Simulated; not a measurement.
## GaN (P6_3mc): mode 6 B1 against carriers, fitted and tested on a withheld row

The database entry behind the starting cell differs from later determinations by our own check (about 0.3 % short, ideal inner coordinate), so it need not match the best structure at ambient conditions.

System: GaN (P6_3mc), 2 N and 2 Ga in the cell. Cell as run: a = 3.152, b = 3.152, c = 5.138 Å, angles 90.0, 90.0, 120.0°, 4 atoms. From the study “Free carriers and the phonons of GaN (P6_3mc)”.

Method: DFT LDA, scalar-relativistic, plane waves, PAW; PAW set soft_1. Settings shared by all rows: cutoff 420 eV. At 2 and 10 × 10²⁰ cm⁻³ the coarser mesh moves the optical modes by up to 0.07 cm⁻¹, a measure of the error left by the mesh there. The response is adiabatic: the carriers follow the ions at once. Where they cannot, as for a zone-centre mode faster than their scattering, measured shifts differ, and line shapes are not given here. The background stands for dopants without their size, scattering or local bonds, and the cell is that of the neutral crystal, although carriers also change the volume at rest, which would shift the modes as well. In a polar crystal the carriers also screen the field of the longitudinal modes, often the largest effect; only modes without that field are treated here.

Electrons count positive and holes negative; without the LO-TO term; modes are tracked from the neutral crystal by their patterns, and those within 0.3 cm⁻¹ of each other stand once; the cell of the neutral crystal is kept and the atoms are relaxed where symmetry leaves them free; all runs use 26×26×15 k points and Fermi-Dirac smearing of 0.03 eV.

The table, with one value held back:

| carriers (10²⁰ cm⁻³) | mode 6 B1 (cm⁻¹) |
| --- | --- |
| 0 | 335.92 |
| 1 | ? |
| 2 | 335.21 |
| 4 | 334.54 |
| 6 | 333.84 |
| 10 | 332.40 |
| 15 | 330.59 |

**Question.** Choose a law, fit it, and give the withheld mode 6 B1 (carriers = 1 10²⁰ cm⁻³).

**Law.** No simple law fixes the shift; it is smooth in the density once the band edge is well sampled, so an empirical parabola is fitted to the doped rows. In symbols, ω = c0 + c1 x + c2 x², x in 10²⁰ cm⁻³, with mode 6 B1 in cm⁻¹.

**Fit.** Least squares on 5 rows gives c0 = 335.899, c1 = -0.33772 and c2 = -0.001095.

| carriers (10²⁰ cm⁻³) | computed | fit | computed − fit |
| --- | --- | --- | --- |
| 2 | 335.21 | 335.219 | -0.009 |
| 4 | 334.54 | 334.531 | 0.009 |
| 6 | 333.84 | 333.833 | 0.007 |
| 10 | 332.40 | 332.412 | -0.012 |
| 15 | 330.59 | 330.587 | 0.003 |

At x = 4 the slope c1 + 2 c2 x is -0.346 cm⁻¹ for each 10²⁰ cm⁻³.

**Prediction.** At carriers = 1 10²⁰ cm⁻³ the law predicts 335.560 cm⁻¹. The computed value is 335.57 cm⁻¹, 0.010 above the prediction (under 0.1 % of it). The row lies beyond the fitted rows, so this is an extrapolation. The miss is about equal to the rms residual of the fit, 0.009.

Wall times in the study that this comes from, which may hold more runs than are used here (LDA, GaN, 4 atoms, cutoff 420 eV), all on 4 threads of Arm Neoverse V2, shared host:

| run | charge | k-mesh | runs | wall time |
| --- | --- | --- | --- | --- |
| cell relaxation | 0 | 12×12×6 | 2 | 5.5 to 17 s each |
| relaxation of atoms | -0.066301 to 0 | 26×26×15 | 7 | 27 to 53 s each |
| DFPT phonons | -0.066301 to 0 | 21×21×12 to 26×26×15 | 9 | 3.6 to 6.7 min each |

[Hosts, paths, dates, database ids (printed as entryN), source tags and the programs' standing remarks are cut or masked in the printed files.]
